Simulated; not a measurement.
Entries from a set of simulations; values are calculated unless marked as measured.

### LaAg (Pm-3m): relaxing the cell for a phonon run

Symmetry: Pm-3m, No. 221, cubic system. Conventional cell: a = 3.753 Å, b = 3.753 Å, c = 3.753 Å, α = 90.00°, β = 90.00°, γ = 90.00°. Nearest to La lie 8 Ag at 3.25 Å. Ag has 8 La at 3.25 Å nearest. Farther neighbours are not listed.

```yaml
method: DFT PBEsol, scalar-relativistic, plane waves, PAW; PAW set soft_1
program: unnamed code
settings_of_one_run: cutoff 420 eV, 12×12×12 k-mesh, Methfessel-Paxton occupations, smearing width 0.2 eV, PAW set soft 1
cost: 3 runs, 9.7 s in all on 4 threads of Arm Neoverse V2, shared host (the runs of this entry)
notes: Spin-orbit coupling is left out, which can matter for the heavy elements here. The PAW files were made for PBE and serve the other functionals too.
space_group_after_relaxation_within_0p01_a: Pm-3m
lattice_constant_a: 3.753 Å
lattice_constant_b: 3.753 Å
lattice_constant_c: 3.753 Å
volume_per_atom: 26.4 Å³
```

The forces vanish by symmetry and the pressure is -0.009 GPa, within the tolerances set. The cell now holds 26.42 Å³/atom. The relaxation keeps the symmetry of its start, so it says nothing on stability against lower symmetry.

[Logs are printed without paths, hosts, clocks, repeated set-up lines and the standing remarks that a program may print on its own settings, such as how far it seeks lower states.]

[Hosts, paths, dates, database ids (printed as entryN), source tags and the programs' standing remarks are cut or masked in the printed files.]
